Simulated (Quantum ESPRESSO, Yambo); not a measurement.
# Quasiparticle gap of TlBr (Pm-3m) in Yambo, part 3 of 3

How does a plane-wave GW calculation on TlBr (Pm-3m) run from the first input to the gap?

Quantum ESPRESSO 7.5 and Yambo 5.3.0; PBE and many-body steps on it, plane waves. Known limits of the many-body steps: not at the basis limit; exchange with frozen shells missing; no spin-orbit coupling; coarse k mesh.

So far. Step 3 (Bands along the symmetry lines): The gap is 1.863 eV, as in the run before at this level. Step 4 (Empty states on the mesh, 4×4×4 mesh, 153 bands): On this mesh the gap is 1.863 eV.

### 6. Screening and self-energy, 4×4×4 mesh, 153 bands, screening to 129.3 eV

Now the one-shot GW correction: screening in the RPA, then the self-energy of the levels asked for.

This step: G0W0 on PBE, plane waves, norm-conserving pseudopotentials.

The input, gw1.in:

```
HF_and_locXC
gw0
dyson
ppa
em1d
rim_cut
RandQpts= 1000000
RandGvec= 1 RL
EXXRLvcs= 54 Ry
VXCRLvcs= 216 Ry
Chimod= "HARTREE"
% BndsRnXp
 1 | 153 |
%
NGsBlkXp= 9.5 Ry
% LongDrXp
 1 | 1 | 1 |
%
% GbndRnge
 1 | 153 |
%
DysSolver= "n"
ExtendOut
PPAPntXp= 27.21138 eV
% QPkrange
 1 | 10 | 8 | 16 |
%
```

Started as:

```
$ OMP_NUM_THREADS=1 mpirun -n 4 yambo -F gw1.in -J gw1 -C gw1 > gw1.log
```

The log of the run:

```text
 Yambo, version 5.3.0

 [02] CORE Variables Setup
 =========================

  [... cell, symmetries and grids as in the set-up ...]

  [02.05] Energies & Occupations
  ==============================

  [X] === General ===
  [X] Electronic Temperature                        :  0.000000  0.000000 [eV K]
  [X] Bosonic    Temperature                        :  0.000000  0.000000 [eV K]
  [X] Finite Temperature mode                       : no
  [X] El. density                                   :  0.31723E+24 [cm-3]
  [X] Fermi Level                                   :  5.326677 [eV]

  [X] === Gaps and Widths ===
  [X] Conduction Band Min                           :  1.863174 [eV]
  [X] Valence Band Max                              :  0.000000 [eV]
  [X] Filled Bands                                  :  10
  [X] Empty Bands                                   :   11  153
  [X] Direct Gap                                    :  1.863174 [eV]
  [X] Direct Gap localized at k                     :  3
  [X] Indirect Gap                                  :  1.863174 [eV]
  [X] Indirect Gap between kpts                     :  3  3
  [X] Last valence band width                       :  1.915183 [eV]
  [X] 1st conduction band width                     :  5.157283 [eV]

 [03] Transferred momenta grid and indexing
 ==========================================

 IBZ Q-points                                      :  10
 BZ  Q-points                                      :   64

 K/Q-points units:
 rlu = crystal or reduced units; cc = cartesian coordinates; iku = interal k-units

 Q [ 1]         [rlu]:  0.000000  0.000000  0.000000
 Q [ 2]         [rlu]:  0.000000  0.000000  0.250000
 Q [ 3]         [rlu]:  0.000000  0.000000 -0.500000
 Q [ 4]         [rlu]:  0.000000  0.250000  0.250000
 Q [ 5]         [rlu]:  0.000000  0.250000 -0.500000
 Q [ 6]         [rlu]:  0.000000 -0.500000 -0.500000
 Q [ 7]         [rlu]:  0.250000  0.250000  0.250000
 Q [ 8]         [rlu]:  0.250000  0.250000 -0.500000
 Q [ 9]         [rlu]:  0.250000 -0.500000 -0.500000
 Q [10]         [rlu]: -0.500000 -0.500000 -0.500000

 [04] Coloumb potential Random Integration (RIM)
 ===============================================

  [04.01] RIM initialization
  ==========================

  * Diagonal components only detected *

  8 x (sBL volume)        :  0.072879 [a.u.]
  sBZ random points       :  1000000
  Points outside the sBZ  :   7992674
  RL volume               :  0.583034 [a.u.]
  Integrated volume       :  0.583568 [a.u.]

  [04.02] RIM integrals
  =====================

  Gamma point sphere radius             :  0.075768 [a.u.]
  Points outside the sphere             :   799758
  [Int_sBZ(q=0) 1/q^2]*(Vol_sBZ)^(-1/3) =:  7.677921
                                 should be <:  7.795600

  Summary of Coulomb integrals for non-metallic bands |Q|[au] RIM/Bare

  Q [1] 0.100000E-4 0.984904 * Q [2] 0.208852 1.050352
  Q [4] 0.295361 1.048056 * Q [7] 0.361742 1.034451
  Q [3] 0.417703 1.019613 * Q [5] 0.467007 1.017752
  Q [8] 0.511580 1.015471 * Q [6] 0.590722 1.012155
  Q [9] 0.626555 1.010963 * Q [10] 0.723483 1.008585

 [05] Dipoles
 ============

  [05.01] Setup: observables and procedures
  =========================================

 [06] Dynamic Dielectric Matrix (PPA)
 ====================================

 [WR./gw1//ndb.pp]---------------------------------------------------------------
  Brillouin Zone Q/K grids (IBZ/BZ)                :   10   64   10   64
  RL vectors                                       :   3695 [WF]
  Coulomb cutoff potential                         : none
  Electronic Temperature                           :  0.000000 [K]
  Bosonic    Temperature                           :  0.000000 [K]
  PPA    diel. fun.  energies                      : Perdew, Burke & Ernzerhof(X)+Perdew, Burke & Ernzerhof(C)
  wavefunctions                                    : Perdew, Burke & Ernzerhof(X)+Perdew, Burke & Ernzerhof(C)
  Global Gauge                                     : length
  X matrix size                                    :  257
  X band range                                     :    1  153
  X e/h energy range                               : -1.000000 -1.000000 [eV]
  X Time ordering                                  : R
  X Hxc Kernel                                     : HARTREE
  X Drude frequency                                :  0.000000  0.000000
  X poles                                          :  100.0000 [o/o]
  RL vectors in the sum                            :   3695
  [r,Vnl] included                                 : yes
  Field direction                                  :  0.577350E-5  0.577350E-5  0.577350E-5
  BZ energy Double Grid                            : no
  BZ energy DbGd points                            : 0
  BZ Q point size factor                           : -1.000000
  X Optical Averaged directions                    : none

 [07] Local Exchange-Correlation + Non-Local Fock
 ================================================

 [VXC] Plane waves :  22887
 [EXS] Plane waves :  2945

 QP @ state[ 1 ] K range:   1  10
 QP @ state[ 1 ] b range:   8  16

 [xc] Functional : Perdew, Burke & Ernzerhof(X)+Perdew, Burke & Ernzerhof(C)
 [xc] LIBXC used to calculate xc functional
  PP Number of Atomic Species                      :  2
  NLCC RL compoments                               :  22887
  PP Number of Atomic Species                      :  2
  NLCC RL compoments                               :  22887

 [xc] E_xc :  -9.261713 [Ha]
      E_xc :  -18.52343 [Ry]

  Local XC kind (lXC) : Perdew, Burke & Ernzerhof(X)+Perdew, Burke & Ernzerhof(C)
  Non-Local XC kind (nlXC) : Hartree-Fock

  Corrections @ K [1] :  [eV]
 <8|nlXC|8> = -16.00603  0.13626E-16 <8|lXC|8> = -12.37928 -0.18882E-15
 <9|nlXC|9> = -16.00622 -0.24932E-17 <9|lXC|9> = -12.37928 -0.28323E-15
 <10|nlXC|10> = -16.00613 -0.14703E-16 <10|lXC|10> = -12.37928  0.000000
 <11|nlXC|11> = -3.671620  0.68297E-18 <11|lXC|11> = -8.095843  0.000000
 <12|nlXC|12> = -3.671620  0.23011E-18 <12|lXC|12> = -8.095844  0.000000
 <13|nlXC|13> = -6.591410 -0.85268E-18 <13|lXC|13> = -10.61049  0.14161E-15
 <14|nlXC|14> = -6.591008 -0.11144E-17 <14|lXC|14> = -10.61049 -0.70806E-16
 <15|nlXC|15> = -6.591118  0.10541E-17 <15|lXC|15> = -10.61049  0.70806E-16
 <16|nlXC|16> = -4.939106 -0.16994E-17 <16|lXC|16> = -10.22086  0.000000

  Corrections @ K [2] :  [eV]
 <8|nlXC|8> = -16.17255 -0.70916E-17 <8|lXC|8> = -12.67230  0.28323E-15
[...]
Corrections @ K [3] :  [eV]
[...]
Corrections @ K [4] :  [eV]
[...]
Corrections @ K [5] :  [eV]
[...]
[... 4 further k-points ...]
  Corrections @ K [10] :  [eV]
[...]
<12|nlXC|12> = -5.645271  0.37643E-17 <12|lXC|12> = -8.409240  0.16521E-15
 <13|nlXC|13> = -5.645333  0.43811E-17 <13|lXC|13> = -8.409240 -0.94408E-16
 <14|nlXC|14> = -3.903624 -0.54361E-20 <14|lXC|14> = -9.703985  0.23602E-16
 <15|nlXC|15> = -3.903585 -0.40771E-18 <15|lXC|15> = -9.703984 -0.53105E-16
 <16|nlXC|16> = -3.903596 -0.93841E-18 <16|lXC|16> = -9.703985 -0.47204E-16

  [07.01] Hartree-Fock occupations report
  =======================================

  [Hartree-Fock] === General ===
  [Hartree-Fock] Electronic Temperature             :  0.000000  0.000000 [eV K]
  [Hartree-Fock] Bosonic    Temperature             :  0.000000  0.000000 [eV K]
  [Hartree-Fock] Finite Temperature mode            : no
  [Hartree-Fock] El. density                        :  0.31723E+24 [cm-3]
  [Hartree-Fock] Fermi Level                        :  5.326677 [eV]

  [Hartree-Fock] === Gaps and Widths ===
  [Hartree-Fock] Conduction Band Min                :  4.632082 [eV]
  [Hartree-Fock] Valence Band Max                   : -2.339816 [eV]
  [Hartree-Fock] Filled Bands                       :  10
  [Hartree-Fock] Empty Bands                        :   11  153
  [Hartree-Fock] Direct Gap                         :  6.971898 [eV]
  [Hartree-Fock] Direct Gap localized at k          :  3
  [Hartree-Fock] Indirect Gap                       :  6.971898 [eV]
  [Hartree-Fock] Indirect Gap between kpts          :  3  3
  [Hartree-Fock] Last valence band width            :  3.226748 [eV]
  [Hartree-Fock] 1st conduction band width          :  6.812598 [eV]

 [08] Dyson equation: Newton solver
 ==================================

  [08.01] G0W0 (W PPA)
  ====================

  [  GW  ] Bands range     :    1  153
  [GW/PPA] G damping       :  0.100000 [eV]

  QP @ state[ 1 ] K range:   1  10
  QP @ state[ 1 ] b range:   8  16

   Sc/G bands                                       :    1  153
   Sc/G damping                                     :  0.100000 ev
   Sc bands terminator                              : no
   Sx RL components                                 :  2945

   QP @ state[ 1 ] K range                          :   1  10
   QP @ state[ 1 ] b range                          :   8  16
   GF energies kind                                 : Perdew, Burke & Ernzerhof(X)+Perdew, Burke & Ernzerhof(C)
   GF WF`s kind                                     : Perdew, Burke & Ernzerhof(X)+Perdew, Burke & Ernzerhof(C)
   Xs energies kind                                 : Perdew, Burke & Ernzerhof(X)+Perdew, Burke & Ernzerhof(C)
   Xs WF`s kind                                     : Perdew, Burke & Ernzerhof(X)+Perdew, Burke & Ernzerhof(C)

 [11] Game Over & Game summary
```

Numbers from this step:

| Property | Result |
| --- | --- |
| G0W0 gap on the mesh | 2.832 eV |
| starting gap on the mesh | 1.863 eV |
| k of the valence top | 0, 0, -0.5 |
| k of the conduction bottom | 0, 0, -0.5 |
| least direct G0W0 gap on the computed points | 2.832 eV |
| Z at the valence top | 0.8059 |
| Z at the conduction bottom | 0.8315 |

The gap on the mesh goes from 1.86 eV to 2.83 eV, a correction of +0.97 eV.

Limits: finite bands, cutoff and mesh; exchange with frozen shells missing; no spin-orbit coupling; coarse k mesh. v1 is the top filled band, c1 the lowest empty one. The levels before and after the correction (eV, zero at the valence-band top of each column):

|  | conduction bottom | valence top |
| --- | --- | --- |
| Kohn-Sham | 1.86 | 0.00 |
| G0W0 | 2.83 | 0.00 |

|  | level | energy (eV) |
| --- | --- | --- |
| Kohn-Sham | (0 0 -0.5) v3-v2 | -0.799 |
| Kohn-Sham | (0 0 -0.5) v1 | 0.000 |
| Kohn-Sham | (0 0 -0.5) c1 | 1.863 |
| Kohn-Sham | (0 0 -0.5) c2-c3 | 5.773 |
| Kohn-Sham | (0 0 -0.5) c4 | 8.044 |
| G0W0 | (0 0 -0.5) v3-v2 | -0.705 |
| G0W0 | (0 0 -0.5) v1 | 0.000 |
| G0W0 | (0 0 -0.5) c1 | 2.832 |
| G0W0 | (0 0 -0.5) c2-c3 | 6.939 |
| G0W0 | (0 0 -0.5) c4 | 9.215 |

### 7. Where the time went

Times are wall times on the hardware named with each run, good to a factor of about two.

| step | time | memory (GiB) |
| --- | --- | --- |
| ground state | 4.3 s | 0.22 |
| bands along the symmetry lines | 3.1 s | 0.2 |
| empty states on the mesh | 11 s | 0.34 |

### 8. Results

| Quantity | Value |
| --- | --- |
| PBE gap | 1.86 eV, direct |
| G0W0 gap on the mesh | 2.83 eV |
| GW settings | 4×4×4 mesh, 153 bands, screening to 129.3 eV, Godby-Needs plasmon pole |
| known limits | not at the basis limit; exchange with frozen shells missing; no spin-orbit coupling; coarse k mesh |

**Reading.** G0W0 moves the gap on the mesh from 1.86 eV to 2.83 eV (+0.97 eV), with Z of 0.81 and 0.83 at the edges. The dearest step here is «screening and self-energy». Bands and cutoff are finite, so the gap is not at the basis limit. The miss can reach some tenths of an eV and take either sign; the mesh is an error of its own. The 4×4×4 mesh is coarse for this cell, which bears on the long-range parts of exchange and screening. Where an edge is built on 6p states of lead, bismuth or thallium, scalar-relativistic gaps usually stand too wide, by a few tenths to over one eV. The norm-conserving file of at least one element keeps a d shell over frozen s and p shells of the same row. Exchange with those shells is missing from the self-energy, an error of 0.3 to 0.9 eV in cases checked, whose sign depends on which edge lies on those atoms. The many-body steps are scalar-relativistic: spin-orbit coupling is not in them.

[Paths, hosts, dates, memory and timing lines, banners, echoed tables and standing remarks are left out of the program output.]

[Logs are printed without paths, hosts, clocks, repeated set-up lines and the standing remarks that a program may print on its own settings, such as how far it seeks lower states.]

[Runs of the session that timed out or met a known fault of the program may be left out.]

[Hosts, paths, dates, database ids (printed as entryN), source tags and the programs' standing remarks are cut or masked in the printed files.]
